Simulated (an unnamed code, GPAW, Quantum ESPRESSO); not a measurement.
## Bands by layer and vacuum level of monolayer T-TiS2

Wanted: the bands by layer, the work function or ionisation potential, and valence spectra of monolayer T-TiS2.

Program: unnamed code, Quantum ESPRESSO 7.5 and GPAW 26.7.0. Level of theory: DFT, LDA, plane-wave PAW, default files, scalar-relativistic, in the first sound run; inputs show where later runs differ. Results are calculated unless marked as measured.

### Step 1. The starting structure

Symmetry: P-3m1, No. 164, trigonal system. The conventional cell has a = 3.421 Å, b = 3.421 Å, c = 20.183 Å, α = 90.00°, β = 90.00°, γ = 120.00°. Ti has 6 S at 2.43 Å nearest. Nearest to Ti lie 6 S at 2.43 Å. Nearest to S lie 3 Ti at 2.43 Å. S has 3 Ti at 2.43 Å nearest. Nearest to S lie 3 Ti at 2.43 Å. Farther neighbours and most contacts between anions are not listed.

### Step 2. The crystal that the slab is cut from

The crystal itself, as given and without relaxation, is the reference for what the surface changes.

input.yaml reads:

```yaml
crystal:
  lattice:
    - [3.4205301088, 0.0, 0.0]
    - [-1.7102650544, 2.9622659686, 0.0]
    - [0.0, 0.0, 20.182872]
  atoms:
    - { symbol: Ti, position: [0.0, 0.0, 0.145561] }
    - { symbol: Ti, position: [0.0, 0.0, 0.854439] }
    - { symbol: Ti, position: [0.0, 0.0, 0.5] }
    - { symbol: S, position: [0.6666666667, 0.3333333333, 0.429805] }
    - { symbol: S, position: [0.6666666667, 0.3333333333, 0.075568] }
    - { symbol: S, position: [0.6666666667, 0.3333333333, 0.784249] }
    - { symbol: S, position: [0.3333333333, 0.6666666667, 0.215751] }
    - { symbol: S, position: [0.3333333333, 0.6666666667, 0.924432] }
    - { symbol: S, position: [0.3333333333, 0.6666666667, 0.570195] }
kpoints:
  mp_grid: { grid: [12, 12, 2] }
scf:
  occupations: { method: fermi_dirac, width: 0.05 }
  n_extra_bands: 12
hamiltonian:
  xc: lda
  pseudopotentials: { kind: paw }
output:
  forces: true
  stress: true
  efg: { contact_densities: true }
  dos:
    projected: true
    de: 0.05
    e_range: [-30, 12]
    nscf_kmesh: { grid: [18, 18, 4] }
```

The run is started by

```
dft run input.yaml --threads 8 --pin off --max-ram 14336MiB --backend cpu --events-out ev --progress --plain --runs-dir out
```

Numbers of over 12 decimals in the logs are rounded to 6 here.

What it wrote:

```text
scf.n_extra_bands = 12 over 36 filled bands (N_el = 72.0): the run solves 48 bands
Engine: dft, aarch64-unknown-linux-gnu
Pseudopotentials: kind: paw
Pseudopotential: Ti, paw, valence charge 12, recommended cutoff 420 eV (normal), Ti.paw
Pseudopotential: S, paw, valence charge 6, recommended cutoff 420 eV (normal), S.paw
Functional definition: SPW92
  exchange = slater_x
  correlation = pw_c
Crystal: 9 atoms, lattice volume = 204.503 Å³
Basis set: ecut = 420 eV, 3979 PW (Γ)
Bands: 48, of which v1, the nominal top of the filled ones, is band 36 counted from 1 (35 counted from 0)
Symmetry: 12 space group operations
Space group: P-3m1 (ITA 164), of the structure as read, at distance tolerance 5.9e-5 Å
k-points: 38 of 288
Non-local potential: Ti, projectors of the file, l = 0: 3, l = 1: 2, l = 2: 3, l = 3: 1
Non-local potential: S, projectors of the file, l = 0: 2, l = 1: 2, l = 2: 2
PAW form: soft (Blöchl's): semilocal exchange-correlation on the pseudo side does not see the compensation charge
PAW frozen core: Ti, regenerated for the run's functional, and the local potential with it (the file was generated under x = pbe(κ = 0.804, μ = 0.219515), c = pbe(β = 0.066725))
PAW frozen core: S, regenerated for the run's functional, and the local potential with it (the file was generated under x = pbe(κ = 0.804, μ = 0.219515), c = pbe(β = 0.066725))
PAW one-centre angular grid: Ti, 590 points (default); XC on 64 Gauss nodes
PAW one-centre angular grid: S, 110 points (default); XC on 64 Gauss nodes
Initial density: superposition of atomic densities (neutral atoms: chi_scale 0, normalization atom), corrected by the library's trained network
Initial wavefunctions: pseudopotential atomic-orbital guess
Functional: x = slater, c = lda
SCF iter   1: F=—  HF=-12579.916310 eV  |F-HF|=—  |Δ(HF+E_count)|=         —  Δρ=6.19e-3  dr2=1.46e-1  ethr=1.77e-3  ⟨swp⟩=6.8  Hψ=7531  notcnv=0  defer=4
preconditioner: auto → LDOS  [metal: Δε(μ)=0.021 eV  Ē_g=6.792 eV  σ=0.050 eV  W_gap=0.11  n_scr=44 (ndim 8)  ℏωp=18.0 eV  f_vac=0.147  D(μ)=1.26/eV (n_scr^D=6)  β→1.0]
SCF iter   2: F=—  HF=-12579.993705 eV  |F-HF|=—  |Δ(HF+E_count)|=   7.74e-2  Δρ=1.14e-2  dr2=8.56e-1  ethr=2.03e-4  ⟨swp⟩=3.0  Hψ=3660  notcnv=0  defer=88  recentre
SCF iter   3: F=—  HF=-12579.904797 eV  |F-HF|=—  |Δ(HF+E_count)|=   8.89e-2  Δρ=3.79e-3  dr2=6.77e-2  ethr=2.03e-4  ⟨swp⟩=3.1  Hψ=3313  notcnv=0  defer=88
SCF iter   4: F=—  HF=-12579.897474 eV  |F-HF|=—  |Δ(HF+E_count)|=   7.32e-3  Δρ=8.47e-4  dr2=2.26e-3  ethr=9.40e-5  ⟨swp⟩=1.9  Hψ=2456  notcnv=0  defer=88
SCF iter   5: F=—  HF=-12579.897192 eV  |F-HF|=—  |Δ(HF+E_count)|=   2.82e-4  Δρ=2.03e-4  dr2=1.91e-4  ethr=3.14e-6  ⟨swp⟩=2.0  Hψ=2218  notcnv=0  defer=88
SCF iter   6: F=—  HF=-12579.897177 eV  |F-HF|=—  |Δ(HF+E_count)|=   1.45e-5  Δρ=6.21e-5  dr2=3.44e-5  ethr=2.65e-7  ⟨swp⟩=2.0  Hψ=2318  notcnv=0  defer=88
SCF iter   7: F=—  HF=-12579.897112 eV  |F-HF|=—  |Δ(HF+E_count)|=   6.49e-5  Δρ=2.30e-5  dr2=3.98e-6  ethr=4.78e-8  ⟨swp⟩=1.8  Hψ=2149  notcnv=0  defer=88
SCF iter   8: F=—  HF=-12579.897112 eV  |F-HF|=—  |Δ(HF+E_count)|=   3.58e-7  Δρ=6.12e-6  dr2=5.30e-7  ethr=5.53e-9  ⟨swp⟩=2.2  Hψ=2387  notcnv=0  defer=88
SCF iter   9: F=-12579.897112 eV  HF=-12579.897112 eV  |F-HF|=2.60e-8  |Δ(HF+E_count)|=   3.32e-8  Δρ=2.42e-6  dr2=2.77e-8  ethr=1.39e-10  ⟨swp⟩=9.0  Hψ=6577  notcnv=0
SCF 1 converged in 9 iterations: F = -12579.897112 eV  dr2 = 2.77e-8
  greatest PAW one-centre occupation: 0.999 electrons in one spin orbital (limit 2), on the Ti atom at site 2 (counted from 0), in its partial waves of l = 0
NSCF: frozen V_eff on 138 k-points
SCF converged after 9 iterations
Free energy (F): -12579.897112 eV
Harris-Foulkes:  -12579.897112 eV  (|F-HF|=2.60e-8)
Internal energy: -12579.886372 eV  (E = F + TS)
E sigma→0 (E₀):  -12579.891742 eV
Entropy (-TS):   -0.010740 eV (-1.193 meV/atom)
Fermi energy:    5.370590 eV
--- Per-component energies (eV) ---
  E_band       = -806.077792
  E_kinetic    = 1452.909366
  E_local      = -6981.036768  (includes V_loc(G=0)·N_el)
  E_nonlocal   = 205.684257
  E_hartree    = 2974.043021
  E_xc         = -867.250674
  E_vxc        = -890.890074  (∫ρ·V_xc dr)
  E_paw        = -6405.242509  (= ΣΔE_a)
  E_vpaw       = -540.840783  (= ΣTr[D̂ρ^β])
  E_aug_tail   = 0.000345  (compensation charges beyond the density's cutoff)
  E_ewald      = -2960.890445
  E_core_change = 1.897036  (= ΣΔE_core)
  E_smearing   = -0.010740  (= −TS)
  E_closure    = -0.000000  (closes the sum)
  Σ components = -12579.897112   (vs F -12579.897112, Δ=0.00e0)
--- Forces (eV/Å), atoms counted from 1 ---
  atom   1  Ti    -0.00000000     0.00000000     0.00512788
  atom   2  Ti    -0.00000000    -0.00000000    -0.00512788
  atom   3  Ti     0.00000000    -0.00000000     0.00000000
  atom   4  S      0.00000000     0.00000000     0.49396499
  atom   5  S     -0.00000000     0.00000000     0.36898006
  atom   6  S      0.00000000     0.00000000     0.46661493
  atom   7  S      0.00000000    -0.00000000    -0.46661493
  atom   8  S     -0.00000000    -0.00000000    -0.36898006
  atom   9  S      0.00000000    -0.00000000    -0.49396499
  max |Σ_I F_I| component: 1.11e-16 eV/Å
--- Stress (GPa, compression-positive) ---
       -5.865165       0.000000       0.000000
        0.000000      -5.865165       0.000000
        0.000000       0.000000      -4.026815
  P = ⅓ Tr σ = -5.2524 GPa (-52.524 kbar)
--- PAW observables at the nuclei: V_zz in 10²¹ V/m², potentials from the cell's mean, atoms counted from 1 ---
  atom   1  Ti V_zz =    -2.116884   η = 0.0000   by run symmetry: allowed
            electrostatic potential = -2522.641030 V   contact ρ = 56420.561207 e/Å³
  atom   2  Ti V_zz =    -2.116884   η = 0.0000   by run symmetry: allowed
            electrostatic potential = -2522.641030 V   contact ρ = 56420.561207 e/Å³
  atom   3  Ti V_zz =    -2.109438   η = 0.0000   by run symmetry: allowed
            electrostatic potential = -2522.618572 V   contact ρ = 56420.623583 e/Å³
  atom   4  S  V_zz =    -2.296289   η = 0.0000   by run symmetry: allowed
            electrostatic potential = -1631.736806 V   contact ρ = 19606.451152 e/Å³
  atom   5  S  V_zz =    -1.614110   η = 0.0000   by run symmetry: allowed
            electrostatic potential = -1631.692280 V   contact ρ = 19606.508315 e/Å³
  atom   6  S  V_zz =    -2.327689   η = 0.0000   by run symmetry: allowed
            electrostatic potential = -1631.755256 V   contact ρ = 19606.444098 e/Å³
  atom   7  S  V_zz =    -2.327689   η = 0.0000   by run symmetry: allowed
            electrostatic potential = -1631.755256 V   contact ρ = 19606.444098 e/Å³
  atom   8  S  V_zz =    -1.614110   η = 0.0000   by run symmetry: allowed
            electrostatic potential = -1631.692280 V   contact ρ = 19606.508315 e/Å³
  atom   9  S  V_zz =    -2.296289   η = 0.0000   by run symmetry: allowed
            electrostatic potential = -1631.736806 V   contact ρ = 19606.451152 e/Å³
--- Band table (eV; the first three rows and the last of 38) ---
  k-point 0: bands = [... 32 lower, 5.4419, 5.4419, 5.4631, 5.4631, 5.7927, 5.7927, 5.8026, 5.8026, ... 8 higher]
  k-point 1: bands = [... 32 lower, 5.4423, 5.4423, 5.4629, 5.4629, 5.7927, 5.7927, 5.8026, 5.8026, ... 8 higher]
  k-point 2: bands = [... 32 lower, 4.7953, 4.9922, 5.0239, 5.0495, 5.9693, 5.9828, 5.9875, 6.1934, ... 8 higher]
  k-point 37: bands = [... 32 lower, 3.0537, 3.0537, 3.1401, 3.1401, 6.4391, 6.4473, 6.4554, 6.8915, ... 8 higher]
```

Wall time 19 s (8 threads of Arm Neoverse N1, shared host); peak memory 1.1 GiB; 2.4 min of CPU time.

In the SCF lines HF is the Harris–Foulkes energy and dr2 the Hartree energy of the density residual, in eV; the loop may stop once dr2 is under the threshold and the program's other checks hold. Hψ counts applications of the Hamiltonian.

This step gave:

```
free energy                                    : -12579.8971 eV
energy at zero smearing                        : -12579.8917 eV
smearing term TS                               : 0.01074 eV
Fermi energy                                   : 5.371 eV
symmetry operations                            : 12
pressure                                       : -5.252 GPa
zero of energy                                 : Fermi level
share of occupied states in no projected shell : 0.0095 of the occupied states in the window
DOS at the Fermi level                         : 0.3729 states/eV/cell
```

The DOS has structure finer than the step of the table below, so its rows give means over 1 eV, whole bins alone (the curve runs from -15.0 to 2.52 eV). Peaks (eV: height): total -11.8: 26.5, -2.7: 32.8, 1.5: 29.3, 1.7: 20.9; S 3p -4.0: 11.6, -2.7: 20.7, -1.5: 8.47, 1.5: 3.89; Ti 3d -2.7: 11.3, 0.6: 9.15, 1.5: 25.1, 1.7: 17.2; S 3s -11.8: 23.8; Ti 4s -13.3: 0.784, -4.4: 0.520, -3.7: 0.390, 1.8: 0.409.

* holds the states left over by the projection beside any projected weight of its own. DOS against E, zero at the Fermi level; means over each step; values in states/eV/cell:

```csv
E (eV),total,S 3p,Ti 3d,S 3s,Ti 4s,Ti 4p*
-14,0.0122,9.6e-5,0,0.00687,0.00518,5.6e-6
-13,2.00,0.0458,0.0100,1.30,0.637,0.00903
-12,9.98,0.144,0.694,8.71,0.357,0.0687
-11,0,0,0,0,0,0
-10,0,0,0,0,0,0
-9,0,0,0,0,0,0
-8,0,0,0,0,0,0
-7,0,0,0,0,0,0
-6,0,0,0,0,0,0
-5,2.41,1.64,0.443,0.0514,0.250,0.0274
-4,8.86,6.57,1.53,0.267,0.332,0.161
-3,11.1,7.29,3.37,0.153,0.106,0.162
-2,7.65,5.92,1.34,0.193,0.0631,0.134
-1,5.52,4.65,0.711,0.0573,0.0132,0.0908
0,2.31,0.701,1.50,0.0327,0.0199,0.0531
1,8.40,1.66,6.52,0.0387,0.0374,0.146
2,7.77,1.18,6.42,0.0120,0.0988,0.0628
```

Maxima picked by a test of local sharpness, so broad peaks and shoulders can be missing; peaks within 0.45 eV of a curve's cut are left out. Valence peaks, by row:

```csv
photon energy (eV),binding energy (eV),height (% of the maximum within 13 eV),main shell,its share (%)
21.2,4,55.96,S 3p,64.3
21.2,2.65,100,Ti 3d,52.18
21.2,1.55,50.98,S 3p,71.43
100,11.9,32.39,S 3s,74.79
100,4,53.15,S 3p,53.96
100,2.65,100,Ti 3d,60.92
100,1.6,46.72,S 3p,61.79
1487,11.9,100,S 3s,97.75
1487,4,35.07,S 3p,77.94
1487,2.65,46.47,S 3p,78.03
1487,1.55,32.06,S 3p,86.28
5950,11.9,100,S 3s,98.47
5950,3.95,13.89,S 3p,56.7
5950,2.65,15.26,S 3p,68.69
```

The spectra weight each projected shell by its atomic cross section (Dirac–Hartree–Slater) and angular factor, for linear light with the analyser at 54.7° from the polarisation. Broadening, on top of any smearing of the DOS itself: a Gaussian of 0.45 eV and a Lorentzian of 0.1 eV plus 0.05 times the binding energy (full widths), Fermi edge at 77 K. Curves are cut 10 eV under the photon energy, above any shell that the free atom's threshold puts out of reach, or at the lower edge of the window: 10.8 eV at 21.2 eV, 15 eV at 100 eV, 15 eV at 1486.7 eV and 15 eV at 5950 eV. Dipole terms alone, which is rough above 3 keV; no background, satellites or final-state effects.

Share of each shell in the spectrum's area (%), by photon energy:

```csv
shell,21.2 eV,100 eV,1486.7 eV,5950 eV
Ti 4s,0.1,0.5,2.2,3.9
Ti 3d,39.9,43.4,4.1,0.5
S 3s,0.0,15.0,56.9,80.5
S 3p,59.9,41.0,36.7,14.9
```

Cross sections used, in Mb an electron:

```csv
shell,21.2 eV,100 eV,1486.7 eV,5950 eV
Ti 4s,0.081,0.022,2.3e-4,1.0e-5
Ti 3d,2.5,0.44,9.2e-5,3.0e-7
S 3s,-,0.12,9.8e-4,3.4e-5
S 3p,1.1,0.13,2.5e-4,2.5e-6
```

The DOS rests on a finite mesh, so a small value at the Fermi level is uncertain. At the Fermi level the DOS is 0.37 states/eV a cell, a small value.

### Step 3. Relaxation

System of this step: TiS2. The cell holds 3 atoms: 2 S and 1 Ti. Cell: a = 3.421 Å, b = 3.421 Å, c = 17.829 Å, α = 90.0°, β = 90.0°, γ = 120.0°. It derives from TiS2. How the cell was made: sheets cut from a layered crystal; 1 sheet. Regions: L1, 1 atom (1 S); L2, 1 atom (1 Ti); L3, 1 atom (1 S). Vacuum lies along c.

The cut or typed positions aren't at rest, and spectra shift with geometry, so the relaxation comes first. A dispersion term is on. Its parameters are those fitted for PBE, a rough choice beside LDA, which binds strongly by itself.

input.yaml reads:

```yaml
crystal:
  lattice:
    - [3.420530109, 0.0, 0.0]
    - [-1.710265054, 2.962265969, 0.0]
    - [0.0, 0.0, 17.8292955456]
  atoms:
    - { symbol: S, position: [0.333333333, 0.666666667, 0.579344008] }
    - { symbol: Ti, position: [0.0, 0.0, 0.499888497] }
    - { symbol: S, position: [0.666666667, 0.333333333, 0.420655992] }
kpoints:
  mp_grid: { grid: [12, 12, 1] }
scf:
  occupations: { method: fermi_dirac, width: 0.05 }
  n_extra_bands: 8
hamiltonian:
  xc: lda
  pseudopotentials: { kind: paw }
  dispersion: d3bj
output:
  forces: true
  write_potential: true
  volumetric_format: []
relax:
  f_tol: 0.03
  max_steps: 45
```

What it wrote:

```text
Warning: the engine holds no damping parameters fitted to this dispersion correction and functional, so the run takes those fitted to pbe (hamiltonian.dispersion, under Limitations)
[...]
Crystal: 3 atoms, lattice volume = 180.656 Å³
Basis set: ecut = 420 eV, 3551 PW (Γ)
Bands: 20, of which v1, the nominal top of the filled ones, is band 12 counted from 1 (11 counted from 0)
Symmetry: 6 space group operations
[...]
k-points: 19 of 144 (time reversal used)
[...]
SCF iter   1: F=—  HF=-4194.050574 eV  |F-HF|=—  |Δ(HF+E_count)|=         —  Δρ=3.91e-3  dr2=4.16e-2  ethr=1.77e-3  ⟨swp⟩=8.7  Hψ=2547  notcnv=0  defer=6
[...]
SCF iter   6: F=-4194.046504 eV  HF=-4194.046504 eV  |F-HF|=8.05e-7  |Δ(HF+E_count)|=   1.75e-6  Δρ=2.42e-5  dr2=1.22e-6  ethr=5.09e-8  ⟨swp⟩=12.2  Hψ=2920  notcnv=0
SCF 1 converged in 6 iterations: F = -4194.046504 eV  dr2 = 1.22e-6
  Residual-converged pass: ⟨swp⟩=1.0  Hψ=456  notcnv=0  max |occ|·‖R‖ = 7.0e-9 eV (tolerance 1.0e-8 eV)  dr2=1.22e-6  dr2_onsite=1.05e-7  max |Δocc| = 4.2e-10
[...]
relax step   1: F+E_penalty+E_count = -4194.04650358 eV  Δ(F+E_penalty+E_count) = +0.000e0 eV  max|allowed force component| = 6.014e-1 eV/Å  Δτ_max = 0.0000 Å  (6 SCF iters, dr2 threshold 2.25e-5 eV, accepted)
[...]
iter 1 solved again at ethr=1.39e-4 eV; its pass at ethr=3.10e-3 eV (dr2=3.34e-2 eV) is discarded
[...]
SCF iter   6: F=-4194.074817 eV  HF=-4194.074824 eV  |F-HF|=6.31e-6  |Δ(HF+E_count)|=   1.01e-5  Δρ=3.72e-5  dr2=7.99e-6  ethr=9.42e-8  ⟨swp⟩=10.8  Hψ=2754  notcnv=0
SCF 2 converged in 6 iterations: F = -4194.074817 eV  dr2 = 7.99e-6
relax step   2: F+E_penalty+E_count = -4194.07481739 eV  Δ(F+E_penalty+E_count) = -2.831e-2 eV  max|allowed force component| = 1.300e-1 eV/Å  Δτ_max = 0.0605 Å  (6 SCF iters, dr2 threshold 2.26e-5 eV, accepted)
SCF iter   1: F=—  HF=-4194.076330 eV  |F-HF|=—  |Δ(HF+E_count)|=         —  Δρ=4.79e-4  dr2=1.14e-3  ethr=4.31e-5  ⟨swp⟩=2.4  Hψ=929  notcnv=0  defer=35
[...]
SCF iter   5: F=-4194.076113 eV  HF=-4194.076113 eV  |F-HF|=5.55e-8  |Δ(HF+E_count)|=   3.62e-7  Δρ=5.06e-6  dr2=8.84e-8  ethr=4.40e-9  ⟨swp⟩=11.7  Hψ=2538  notcnv=0
SCF 3 converged in 5 iterations: F = -4194.076113 eV  dr2 = 8.84e-8
relax step   3: F+E_penalty+E_count = -4194.07611298 eV  Δ(F+E_penalty+E_count) = -1.296e-3 eV  max|allowed force component| = 3.998e-3 eV/Å  Δτ_max = 0.0101 Å  (5 SCF iters, dr2 threshold 1.06e-6 eV, accepted)
[...]
SCF iter   3: F=-4194.076113 eV  HF=-4194.076113 eV  |F-HF|=5.44e-9  |Δ(HF+E_count)|=   4.26e-8  Δρ=9.32e-7  dr2=6.76e-9  ethr=3.68e-10  ⟨swp⟩=8.0  Hψ=2320  notcnv=0
SCF 4 converged in 3 iterations: F = -4194.076113 eV  dr2 = 6.76e-9
relax step   4: F+E_penalty+E_count = -4194.07611303 eV  Δ(F+E_penalty+E_count) = -5.573e-8 eV  max|allowed force component| = 4.074e-3 eV/Å  Δτ_max = 0.0000 Å  (3 SCF iters, accepted)
NSCF: frozen V_eff on 19 k-points
the band table was solved once a step of the walk had ended and its energy, with any forces and stress, was formed, with the checks that follow a solve (3048 applications of the Hamiltonian). They found nothing against the state; the energy, forces and stress were not computed again (output.eigenvalues in the input reference)
WARN: The output density's exchange-correlation potential varies sharply where the density is thin. Do not read a vacuum level from v_tot or v_xc, or from such a field of the output density. On a cell that repeats whose density bears no net charge and no dipole along the vacuum's axis use v_es (v_loc + v_h of the components); under efield.dipole_correction with no amplitude use v_es + v_field, which holds any externa [...]
SCF converged after 3 iterations
Free energy (F): -4194.076113 eV
[...]
Internal energy: -4194.073104 eV  (E = F + TS)
E sigma→0 (E₀):  -4194.074609 eV
Entropy (-TS):   -0.003009 eV (-1.003 meV/atom)
Fermi energy:    -1.676019 eV
[...]
--- Forces (eV/Å), atoms counted from 1 ---
  atom   1  S      0.00000000    -0.00000000     0.00035021
  atom   2  Ti     0.00000000     0.00000000     0.00374581
  atom   3  S      0.00000000     0.00000000    -0.00406305
  max |Σ_I F_I| component: 3.30e-5 eV/Å
--- Band table (eV; the first three rows and the last of 19) ---
  k-point 0: bands = [... 8 lower, -4.6880, -2.9861, -1.6963, -1.6963, -1.3407, -1.3407, -0.5122, 2.1502, ... 4 higher]
  k-point 1: bands = [... 8 lower, -4.6529, -2.7819, -2.4219, -2.1333, -1.1279, -0.9171, -0.3684, 1.8135, ... 4 higher]
  k-point 2: bands = [... 8 lower, -4.5660, -3.5425, -2.6351, -2.5051, -1.1618, -0.4777, -0.1187, 1.3351, ... 4 higher]
  k-point 18: bands = [... 8 lower, -5.7985, -4.2776, -4.0273, -4.0270, -0.7453, -0.0760, -0.0756, 1.6265, ... 4 higher]
--- Relaxed structure (4 steps of the walk, 4 accepted, 0 SCFs on fresh bases) ---
  F+E_penalty+E_count = -4194.07611303 eV   max|allowed force component| = 4.074e-3 eV/Å
  atoms:
    - { symbol: S, position: [0.333333, 0.666667, 0.576514] }
    - { symbol: Ti, position: [0, 0, 0.499952] }
    - { symbol: S, position: [0.666667, 0.333333, 0.423423] }
```

Wall time 4.6 s (8 threads); peak memory 0.52 GiB; 32 s of CPU time.

Relaxation path:

```csv
step,energy less that of the first step (eV),largest force component (eV/Å)
1,0.0000,0.6014
2,-0.0283,0.1300
3,-0.0296,0.0040
4,-0.0296,0.0041
```

The run keeps the 6 symmetry operations that it works with, so distortions that break them were not tested.

The atoms that moved most (Å):

```csv
atom,dx,dy,dz,length
S1,0.000,0.000,-0.050,0.050
S3,0.000,0.000,0.049,0.049
```

The relaxed structure:

```xyz
3
Lattice="3.4205 0.0000 0.0000 -1.7103 2.9623 0.0000 0.0000 0.0000 17.8293" Properties=species:S:1:pos:R:3
S     0.0000    1.9748   10.2788
Ti    0.0000    0.0000    8.9138
S     1.7103    0.9874    7.5493
```

This step gave:

```
free energy                                                         : -4194.0761 eV
energy at zero smearing                                             : -4194.0746 eV
smearing term TS                                                    : 0.003009 eV
Fermi energy                                                        : -1.676 eV
symmetry operations                                                 : 6
gap on the k-mesh                                                   : 0.1194 eV
ionisation potential, upper face                                    : 6.001 eV
upper vacuum level less the lowest empty level (Kohn–Sham affinity) : 5.882 eV
ionisation potential, lower face                                    : 6.001 eV
```

The relaxation ends 9.9 meV an atom lower, with a largest force component of 0.0041 eV/Å.

(Continued in part 2 of 7.)

[Logs are printed without paths, hosts, clocks, repeated set-up lines and the standing remarks that a program may print on its own settings, such as how far it seeks lower states.]

[Hosts, paths, dates, database ids (printed as entryN), source tags and the programs' standing remarks are cut or masked in the printed files.]

[Maps of the electrostatic potential energy from the unnamed code leave out the sawtooth potential of an applied field or a dipole correction, so their vacuum need not be flat; work functions include it.]
